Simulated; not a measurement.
# WSe2 (layers cut from the bulk crystal): band gap by G0W0 on PBEsol, part 3 of 3

How far does one-shot GW move the PBEsol gap of WSe2 (layers cut from the bulk crystal)?

PBEsol, then G0W0 on it, plane waves, PAW. Known limits of the many-body steps: not at the basis limit; coarse mesh for a sheet; no spin-orbit coupling.

So far. Step 3 (The PBEsol band structure): The gap is indirect, with the least direct gap 0.79 eV higher. Step 4 (G0W0 on the 6×6×1 mesh): The gap on the mesh goes from 0.93 eV to 1.26 eV, a correction of +0.33 eV. Between the two edge states, bare exchange in place of the xc potential would open the gap by 4.30 eV, and correlation takes back 3.96 eV.

## Step 5: What spin-orbit coupling does to the gap

The many-body steps leave out spin-orbit coupling, so its effect is taken from a two-component run, with twice the bands.

This step: DFT, PBEsol with spin-orbit coupling, plane waves, PAW; PAW set soft_1.

input.yaml reads:

```yaml
crystal:
  lattice:
    - [3.2337893724, 0.0, 0.0]
    - [-1.6168946862, 2.800543747, 0.0]
    - [0.0, 0.0, 54.8]
  atoms:
    - { symbol: Se, position: [0.3333333333, 0.6666666667, 0.3559884775] }
    - { symbol: W, position: [0.6666666667, 0.3333333333, 0.3866714842] }
    - { symbol: Se, position: [0.3333333333, 0.6666666667, 0.4173668767] }
    - { symbol: Se, position: [0.6666666667, 0.3333333333, 0.4693430122] }
    - { symbol: W, position: [0.3333333333, 0.6666666667, 0.5] }
    - { symbol: Se, position: [0.6666666667, 0.3333333333, 0.5306569878] }
    - { symbol: Se, position: [0.3333333333, 0.6666666667, 0.5826331233] }
    - { symbol: W, position: [0.6666666667, 0.3333333333, 0.6133285158] }
    - { symbol: Se, position: [0.3333333333, 0.6666666667, 0.6440115225] }
  periodic: [true, true, false]
kpoints:
  mp_grid: { grid: [6, 6, 1] }
  band_path:
    path:
      - [0.0, 0.0, 0.0]
      - [0.5, 0.0, 0.0]
      - [0.3333333333, 0.3333333333, 0.0]
      - [0.1666666667, 0.1666666667, 0.0]
    npoints: 1
hamiltonian:
  xc: pbesol
  pseudopotentials: { kind: paw_fr, paw: { folder: soft_1 }, xc_functional: pbe }
scf:
  occupations: { method: fermi_dirac, width: 0.02 }
  n_extra_bands: 14
magnetization:
  noncollinear: true
  spin_orbit: true
output:
  eigenvalues: true
  forces: true
  stress: true
```

Command:

```
$ dft run input.yaml --threads 2 --pin off --max-ram 92160MiB --backend cuda --events-out ev --progress --plain --runs-dir out --devices 1 --max-vram 13GiB
```

Numbers of over 12 decimals in the logs are rounded to 6 here.

The program printed:

```text
[...]
GPUs: using 1 of 1 available (devices: 1).
[...]
non-collinear run that drives no moment, with spin-orbit: no starting moment large enough to seed its density (crystal.atoms[].spin), no starting occupations that ask for one, no magnetisation constraint and no magnetic field, so the semilocal B_xc is pinned to zero
[...]
GPU FFT provider: cuFFT
GPU libraries: cuBLAS 13.8.2, cuFFT 12.4.0, cuSOLVER 12.3.4
Crystal: 9 atoms, lattice volume = 496.289 Å³
Basis set: ecut = 420 eV, 9891 PW (Γ), exchange–correlation on 48×48×750 points (8 copies of the dense FFT grid, shifted against one another)
Bands: 152, of which v1, the nominal top of the filled ones, is band 138 counted from 1 (137 counted from 0)
Symmetry: 12 space group operations + 12 with time reversal
[...]
k-points: 7 of 36 (time reversal used)
Projection manifold: j_resolved (fully-relativistic pseudo-atomic orbitals)
[...]
GPU buffer pool allocated for 216000 grid points (all kernels)
[...]
SCF iter   1: F=—  HF=-63397.668535 eV  |F-HF|=—  |Δ(HF+E_count)|=         —  Δρ=2.08e-2  dr2=3.66e0  dr2_m=0.00e0 (ungated)  ethr=2.69e-3  |M|=0.00e0 ∫|m|=0.00e0 μB  |m|>n=0.0e0 m-floor=0.0e0 τ_xc=0.0e0  β_m=0.30  ⟨swp⟩=2.0  Hψ=8135  notcnv=0
[...]
spin=Noncollinear: Resta preconditioning applied to the charge; magnetization (m_x, m_y, m_z) channels mix plain (no charge-response kernel on spin).
[...]
site 5: m = (+0.0000, +0.0000, +0.0000) μB, |m| = 0.0000 μB  (R = 1.04 Å)
  site 6: m = (+0.0000, +0.0000, +0.0000) μB, |m| = 0.0000 μB  (R = 1.04 Å)
  site 7: m = (+0.0000, +0.0000, +0.0000) μB, |m| = 0.0000 μB  (R = 1.04 Å)
  site 8: m = (+0.0000, +0.0000, +0.0000) μB, |m| = 0.0000 μB  (R = 1.04 Å)
Free energy (F): -63396.579217 eV
[...]
Internal energy: -63396.579217 eV  (E = F + TS)
E sigma→0 (E₀):  -63396.579217 eV
Fermi energy:    -4.283284 eV
[...]
--- Forces (eV/Å), atoms counted from 1 ---
  atom   1  Se     0.00000000     0.00000000    -0.10219232
  atom   2  W      0.00000000    -0.00000000    -0.10198998
  atom   3  Se     0.00000000     0.00000000    -0.02859565
  atom   4  Se    -0.00000000    -0.00000000    -0.00127984
  atom   5  W      0.00000000     0.00000000     0.00000000
  atom   6  Se    -0.00000000    -0.00000000     0.00127984
  atom   7  Se     0.00000000     0.00000000     0.02859565
  atom   8  W      0.00000000    -0.00000000     0.10198998
  atom   9  Se     0.00000000     0.00000000     0.10219232
  max |Σ_I F_I| component: 1.08e-16 eV/Å
--- 2D stress c σ (N/m, compression-positive) ---
        6.652773       0.000000       0.000000
        0.000000       6.652773       0.000000
        0.000000       0.000000       0.000000
  P = ½ c Tr σ = 6.6528 N/m
--- Band table (eV; the first three rows and the last of 7) ---
  k-point 0: bands = [... 134 lower, -4.9815, -4.9815, -4.6970, -4.6970, -2.2005, -2.2005, -2.1627, -2.1627, ... 10 higher]
  k-point 1: bands = [... 134 lower, -5.5201, -5.5201, -5.4692, -5.4692, -3.0401, -3.0401, -2.8605, -2.8605, ... 10 higher]
  k-point 2: bands = [... 134 lower, -6.0831, -6.0831, -6.0102, -6.0102, -3.2028, -3.2028, -2.9604, -2.9604, ... 10 higher]
  k-point 6: bands = [... 134 lower, -5.3458, -4.9203, -4.8917, -4.8441, -3.3913, -3.3751, -3.3274, -3.2819, ... 10 higher]
[key lines of the parts left out:]
SCF converged after 12 iterations
Magnetization: |M| = 0.0000 μB,  M = (+0.0000, +0.0000, +0.0000) μB
```

It took 14 s on 1 × NVIDIA H100 80GB HBM3 (shared by 6 runs) with 2 threads of AMD EPYC 7R13 (Zen 3), shared host; peak memory 1.3 GiB; 20 s of CPU time.

This step gave:

- gap: 0.8588 eV
- valence top at: Γ
- conduction bottom at: k = (0.167, 0.167, 0.000)
- least direct gap: 1.453 eV
- cell height: 54.80 Å
- thickness between outer atoms: 15.78 Å
- ionisation potential (top face): 4.697 eV
- electron affinity (top face): 3.838 eV

The gap stands −0.07 eV against PBEsol.

With spin-orbit coupling the PBEsol gap goes from 0.929 eV to 0.859 eV, a change of −0.070 eV, read at the same corners and edge points and on the mesh. Added to the G0W0 gap, 1.261 eV, it gives 1.191 eV.

## Step 6: What came out

| Quantity | Value |
| --- | --- |
| PBEsol gap | 0.93 eV, indirect |
| G0W0 gap on the mesh | 1.26 eV, from k = Γ to k = (0.167, 0.167, 0.000) |
| with the spin-orbit change | 1.19 eV |
| GW settings | 6×6×1 mesh, 660 empty bands, screening to 70 eV, PAW set soft_1 files |
| known limits | not at the basis limit; coarse mesh for a sheet |

In words: The correction moves the gap on the mesh from 0.93 eV to 1.26 eV (+0.33 eV): the valence edge shifts by +0.12 eV and the conduction edge by +0.45 eV on the run's own scale; in a sheet such absolute shifts are far from their band limit. Z is 0.76 and 0.76 at the edges, as usual for well-defined quasiparticles. The GW step took 98 s, about 6.1 times the 16 s of the PBEsol step. The run is at finite bands, cutoff and mesh; with a second rung (332 bands and 38 eV gave 1.19 eV, 729 bands and 70 eV 1.26 eV), a line in one over the bands estimates the limit at 1.32 eV on this mesh. The mesh in the plane is coarse for a sheet; gap and any exciton binding can still move on denser ones.

[Paths, hosts, dates, memory and timing lines, banners, echoed tables and standing remarks are left out of the program output.]

[Logs are printed without paths, hosts, clocks, repeated set-up lines and the standing remarks that a program may print on its own settings, such as how far it seeks lower states.]

[Runs of the session that timed out or met a known fault of the program may be left out.]

[Cells called generated may have been cut or substituted from an entry of the Crystallography Open Database or the Materials Project.]

[Hosts, paths, dates, database ids (printed as entryN), source tags and the programs' standing remarks are cut or masked in the printed files.]
